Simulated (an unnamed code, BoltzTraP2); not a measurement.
## How the level of theory moves the band edges of GaN

Aim: how much do the gap and the masses of GaN depend on the level of theory, and what does each level cost?

Calculated with the unnamed code; DFT PBEsol, scalar-relativistic, plane waves, PAW, in the first sound run; inputs show where later runs differ.

Most raw output is cut from this account.

**1. The starting structure**

Symmetry: F-43m, No. 216, cubic system. Conventional cell: a = 4.507 Å, b = 4.507 Å, c = 4.507 Å, α = 90.00°, β = 90.00°, γ = 90.00°. Nearest to Ga lie 4 N at 1.95 Å. Nearest to N lie 4 Ga at 1.95 Å. Farther neighbours and most contacts between anions are not listed.

As a file:

```cif
data_structure
_symmetry_space_group_name_H-M 'P 1'
_symmetry_Int_Tables_number 1
_cell_length_a 3.1869
_cell_length_b 3.1869
_cell_length_c 3.1869
_cell_angle_alpha 60.000
_cell_angle_beta 60.000
_cell_angle_gamma 60.000
_cell_volume 22.89
loop_
_atom_site_label
_atom_site_type_symbol
_atom_site_fract_x
_atom_site_fract_y
_atom_site_fract_z
_atom_site_occupancy
Ga1 Ga 0.00000 0.00000 0.00000 1
N2 N 0.25000 0.25000 0.25000 1
```

**2. Run at the given cell**

The cell keeps its given size, so that the results do not carry the functional's error in volume. Symmetry or small forces leave the ions in place.

File input.yaml:

```yaml
crystal:
  lattice:
    - [0.0, 2.253501, 2.253501]
    - [2.253501, 0.0, 2.253501]
    - [2.253501, 2.253501, 0.0]
  atoms:
    - { symbol: Ga, position: [0.0, 0.0, 0.0] }
    - { symbol: "N", position: [0.25, 0.25, 0.25] }
kpoints:
  mp_grid: { grid: [10, 10, 10] }
hamiltonian:
  xc: pbesol
scf:
  occupations: { method: gaussian, width: 0.02 }
output:
  forces: true
  stress: true
  eigenvalues: true
  populations: true
```

Started as:

```
> dft run input.yaml --threads 4 --pin off --max-ram 9216MiB --backend cpu --events-out ev --progress --plain --runs-dir out
```

Elapsed: 0.82 s, on 4 threads of Intel Xeon Platinum 8488C (Sapphire Rapids), shared host; peak memory 0.33 GiB; 2.2 s of CPU time.

This step gave:

```
free energy                         : -4122.8346 eV
pressure                            : -1.109 GPa
energy per atom                     : -2061.4173 eV
volume per atom                     : 11.44 Å³
VBM k                               : 0, 0, 0
CBM k                               : 0, 0, 0
gap on the ground-state mesh        : 1.665 eV
direct gap on the ground-state mesh : 1.665 eV
```

At this level the gap is 1.66 eV on the k-mesh of the self-consistent run, which can miss the band edges.

**3. Effective masses**

The curvature is taken from levels at small steps around each extremum, in 13 directions and at two step lengths.

input.yaml, the sections that differ from step 2:

```yaml
scf:
  occupations: { method: gaussian, width: 0.01 }
  n_extra_bands: 8
output:
  eigenvalues: true
  eigenstates:
    kpoints:
      - [0.0, 0.0, 0.0]
      - [0.0, 0.002869247, 0.002869247]
      - [0.002869247, 0.0, 0.002869247]
      - [0.002869247, 0.002869247, 0.0]
      - [0.002028864, 0.002028864, 0.004057727]
      - [-0.002028864, 0.002028864, 0.0]
      - [0.002028864, 0.004057727, 0.002028864]
      - [-0.002028864, 0.0, 0.002028864]
      [... 98 more points cut here ...]
checkpoint:
  read: start.run
  write: ck
  compress: false
  write_wavefunctions: false
  write_every: 100000
# crystal, kpoints, hamiltonian: as in step 2
```

Wall time 2.5 s (4 threads); peak memory 0.34 GiB; 5.1 s of CPU time.

Numbers from this step:

```
gap                             : 1.665 eV
least direct gap at the extrema : 1.665 eV
```

Principal masses from central differences at 0.008 and 0.03 1/Å; none where several bands meet, where no mass tensor could be fitted or where the gap at the point is too small for a parabola. Band extrema:

```
      band  point  k1  k2  k3  valleys in the zone  degeneracy  E - E_VBM (eV)  direct gap there (eV)  m1 (m_e)  m2 (m_e)  m3 (m_e)  DOS mass of one valley (m_e)  conductivity mass (m_e)  non-parabolicity (1/eV)
conduction      Γ   0   0   0                    1           1           1.665                  1.665     0.151     0.151     0.151                         0.151                    0.151                        -
   valence      Γ   0   0   0                    1           3               0                  1.665         -         -         -                             -                        -                        -
```

The refined gap is 1.665 eV, within a few meV of the value on the ground-state mesh. The valence top is threefold here, which spin–orbit coupling would split.

**4. Ground state, LDA**

This step: DFT LDA, scalar-relativistic, plane waves, PAW (unnamed code).

input.yaml, the sections that differ from step 3:

```yaml
hamiltonian:
  xc: lda
scf:
  occupations: { method: gaussian, width: 0.01 }
output:
  forces: true
  stress: true
  eigenvalues: true
  populations: true
# crystal, kpoints: as in step 3
# checkpoint: removed
```

Run time: 2.2 s. Hardware: 4 threads; peak memory 0.36 GiB.

Numbers from this step:

- free energy: -4082.0671 eV
- pressure: -6.486 GPa
- energy per atom: -2041.0336 eV
- gap on the ground-state mesh: 1.732 eV
- direct gap on the ground-state mesh: 1.732 eV

Against step 2 (now LDA and smearing width 0.01 eV), the gap on the ground-state mesh goes from 1.66 to 1.73 eV and the pressure goes from -1.11 GPa to -6.49 GPa.

**5. Effective masses, LDA**

The geometry of step 3 again, with the functional changed.

input.yaml, the sections that differ from step 4:

```yaml
scf:
  occupations: { method: gaussian, width: 0.01 }
  n_extra_bands: 8
output:
  eigenvalues: true
  eigenstates:
    kpoints:
      - [0.0, 0.0, 0.0]
      - [0.0, 0.002869247, 0.002869247]
      - [0.002869247, 0.0, 0.002869247]
      - [0.002869247, 0.002869247, 0.0]
      - [0.002028864, 0.002028864, 0.004057727]
      - [-0.002028864, 0.002028864, 0.0]
      - [0.002028864, 0.004057727, 0.002028864]
      - [-0.002028864, 0.0, 0.002028864]
      [... 98 more points cut here ...]
checkpoint:
  read: start.run
  write: ck
  compress: false
  write_wavefunctions: false
  write_every: 100000
# crystal, kpoints, hamiltonian: as in step 4
```

Total energies of two functionals don't compare.

It took 1.2 s on 4 threads; peak memory 0.34 GiB.

Numbers from this step:

* gap: 1.732 eV
* least direct gap at the extrema: 1.732 eV

Principal masses from central differences at 0.008 and 0.03 1/Å; none where several bands meet, where no mass tensor could be fitted or where the gap at the point is too small for a parabola. Band extrema:

```
      band  point  k1  k2  k3  valleys in the zone  degeneracy  E - E_VBM (eV)  direct gap there (eV)  m1 (m_e)  m2 (m_e)  m3 (m_e)  DOS mass of one valley (m_e)  conductivity mass (m_e)  non-parabolicity (1/eV)
conduction      Γ   0   0   0                    1           1           1.732                  1.732     0.159     0.159     0.159                         0.159                    0.159                        -
   valence      Γ   0   0   0                    1           3               0                  1.732         -         -         -                             -                        -                        -
```

The gap goes from 1.66 eV at the first level to 1.73 eV.

**6. Self-consistent run, PBE**

The same cell under PBE, so that only the level of theory changes.

This step: DFT PBE, scalar-relativistic, plane waves, PAW (unnamed code).

input.yaml, the sections that differ from step 5:

```yaml
hamiltonian:
  xc: pbe
scf:
  occupations: { method: gaussian, width: 0.01 }
output:
  forces: true
  stress: true
  eigenvalues: true
  populations: true
# crystal, kpoints: as in step 5
# checkpoint: removed
```

The job ended after 0.66 s (4 threads; peak memory 0.35 GiB).

This step gave:

* free energy: -4167.8981 eV
* pressure: 5.027 GPa
* energy per atom: -2083.9491 eV
* gap on the ground-state mesh: 1.717 eV
* direct gap on the ground-state mesh: 1.717 eV

Against step 4 (now PBE), the gap on the ground-state mesh goes from 1.73 to 1.72 eV.

**7. Curvature at the band edges, PBE**

The geometry of step 5 again, with the functional changed.

input.yaml, the sections that differ from step 6:

```yaml
scf:
  occupations: { method: gaussian, width: 0.01 }
  n_extra_bands: 8
output:
  eigenvalues: true
  eigenstates:
    kpoints:
      - [0.0, 0.0, 0.0]
      - [0.0, 0.002869247, 0.002869247]
      - [0.002869247, 0.0, 0.002869247]
      - [0.002869247, 0.002869247, 0.0]
      - [0.002028864, 0.002028864, 0.004057727]
      - [-0.002028864, 0.002028864, 0.0]
      - [0.002028864, 0.004057727, 0.002028864]
      - [-0.002028864, 0.0, 0.002028864]
      [... 98 more points cut here ...]
checkpoint:
  read: start.run
  write: ck
  compress: false
  write_wavefunctions: false
  write_every: 100000
# crystal, kpoints, hamiltonian: as in step 6
```

The job ended after 1.1 s (4 threads; peak memory 0.34 GiB).

Numbers from this step:

* gap: 1.717 eV
* least direct gap at the extrema: 1.717 eV

Principal masses from central differences at 0.008 and 0.03 1/Å; none where several bands meet, where no mass tensor could be fitted or where the gap at the point is too small for a parabola. Band extrema:

```
      band  point  k1  k2  k3  valleys in the zone  degeneracy  E - E_VBM (eV)  direct gap there (eV)  m1 (m_e)  m2 (m_e)  m3 (m_e)  DOS mass of one valley (m_e)  conductivity mass (m_e)  non-parabolicity (1/eV)
conduction      Γ   0   0   0                    1           1           1.717                  1.717     0.155     0.155     0.155                         0.155                    0.155                        -
   valence      Γ   0   0   0                    1           3               0                  1.717         -         -         -                             -                        -                        -
```

The gap goes from 1.66 eV at the first level to 1.72 eV.

**8. Self-consistent run, r2SCAN**

The same cell under r2SCAN, with the cutoff that its files recommend.

This step: DFT r2SCAN, scalar-relativistic, plane waves, PAW (unnamed code).

input.yaml, the sections that differ from step 7:

```yaml
hamiltonian:
  xc: r2scan
scf:
  occupations: { method: gaussian, width: 0.01 }
output:
  forces: true
  stress: true
  eigenvalues: true
  populations: true
# crystal, kpoints: as in step 7
# checkpoint: removed
```

Wall time 1.3 s (4 threads); peak memory 0.39 GiB; 4 s of CPU time.

This step gave:

| Quantity | Value |
| --- | --- |
| free energy | -4176.3726 eV |
| pressure | -1.179 GPa |
| energy per atom | -2088.1863 eV |
| gap on the ground-state mesh | 2.128 eV |
| direct gap on the ground-state mesh | 2.128 eV |

Against step 6 (now r2SCAN and cutoff 500 eV), the gap on the ground-state mesh goes from 1.72 to 2.13 eV. The first move goes the expected way: in the generalised Kohn-Sham scheme the meta-GGA's τ-dependent potential widens gaps.

**9. Curvature at the band edges, r2SCAN**

The geometry of step 7 again, with the functional and the cutoff changed.

input.yaml, the sections that differ from step 8:

```yaml
scf:
  occupations: { method: gaussian, width: 0.01 }
  n_extra_bands: 8
output:
  eigenvalues: true
  eigenstates:
    kpoints:
      - [0.0, 0.0, 0.0]
      - [0.0, 0.002869247, 0.002869247]
      - [0.002869247, 0.0, 0.002869247]
      - [0.002869247, 0.002869247, 0.0]
      - [0.002028864, 0.002028864, 0.004057727]
      - [-0.002028864, 0.002028864, 0.0]
      - [0.002028864, 0.004057727, 0.002028864]
      - [-0.002028864, 0.0, 0.002028864]
      [... 98 more points cut here ...]
checkpoint:
  read: start.run
  write: ck
  compress: false
  write_wavefunctions: false
  write_every: 100000
# crystal, kpoints, hamiltonian: as in step 8
```

The cutoff isn't typed and follows the default for these files.

Elapsed: 1.8 s, on 4 threads; peak memory 0.39 GiB.

Numbers from this step:

```yaml
gap: 2.127 eV
gap_on_the_ground_state_mesh: 2.127 eV
direct_gap_on_the_ground_state_mesh: 2.127 eV
least_direct_gap_at_the_extrema: 2.127 eV
```

Principal masses from central differences at 0.008 and 0.03 1/Å; none where several bands meet, where no mass tensor could be fitted or where the gap at the point is too small for a parabola. Band extrema:

```
      band  point  k1  k2  k3  valleys in the zone  degeneracy  E - E_VBM (eV)  direct gap there (eV)  m1 (m_e)  m2 (m_e)  m3 (m_e)  DOS mass of one valley (m_e)  conductivity mass (m_e)  non-parabolicity (1/eV)
conduction      Γ   0   0   0                    1           1           2.127                  2.127     0.168     0.168     0.168                         0.168                    0.168                        -
   valence      Γ   0   0   0                    1           3               0                  2.127         -         -         -                             -                        -                        -
```

The gap goes from 1.66 eV at the first level to 2.13 eV.

**10. Self-consistent run, PBEsol with spin–orbit coupling**

This step: DFT PBEsol, spin-orbit coupling, plane waves, PAW (unnamed code).

input.yaml, the sections that differ from step 9:

```yaml
hamiltonian:
  xc: pbesol
  pseudopotentials: { kind: paw_fr }
scf:
  occupations: { method: gaussian, width: 0.01 }
output:
  forces: true
  stress: true
  eigenvalues: true
  populations: true
magnetization:
  noncollinear: true
  spin_orbit: true
# crystal, kpoints: as in step 9
# checkpoint: removed
```

Elapsed: 2.1 s, on 4 threads; peak memory 0.49 GiB.

This step gave:

```yaml
free_energy: -4122.9110 eV
pressure: -1.130 GPa
energy_per_atom: -2061.4555 eV
gap_on_the_ground_state_mesh: 1.661 eV
direct_gap_on_the_ground_state_mesh: 1.661 eV
```

Between step 4 and this run (PBEsol spin-orbit) the value for the gap on the ground-state mesh moves from 1.73 eV to 1.66 eV.

**11. Effective masses, PBEsol with spin–orbit coupling**

input.yaml, the sections that differ from step 10:

```yaml
scf:
  occupations: { method: gaussian, width: 0.01 }
  n_extra_bands: 16
output:
  eigenvalues: true
  eigenstates:
    kpoints:
      - [0.0, 0.0, 0.0]
      - [0.0, 0.002869247, 0.002869247]
      - [0.002869247, 0.0, 0.002869247]
      - [0.002869247, 0.002869247, 0.0]
      - [0.002028864, 0.002028864, 0.004057727]
      - [-0.002028864, 0.002028864, 0.0]
      - [0.002028864, 0.004057727, 0.002028864]
      - [-0.002028864, 0.0, 0.002028864]
      [... 98 more points cut here ...]
checkpoint:
  read: start.run
  write: ck
  compress: false
  write_wavefunctions: false
  write_every: 100000
# crystal, kpoints, hamiltonian, magnetization: as in step 10
```

The job ended after 4.6 s (4 threads; peak memory 0.47 GiB; 17 s of CPU time).

Numbers from this step:

```
gap                             : 1.661 eV
valence splittings              : 0.0121 eV below the top, at the valence-band maximum
split-off energy at Γ           : 0.0121 eV
least direct gap at the extrema : 1.661 eV
```

(Continued in part 2 of 2.)

[Launcher and loader lines and one remark on files are left out of these logs.]

[Logs are printed without paths, hosts, clocks, repeated set-up lines and the standing remarks that a program may print on its own settings, such as how far it seeks lower states.]

[Hosts, paths, dates, database ids (printed as entryN), source tags and the programs' standing remarks are cut or masked in the printed files.]
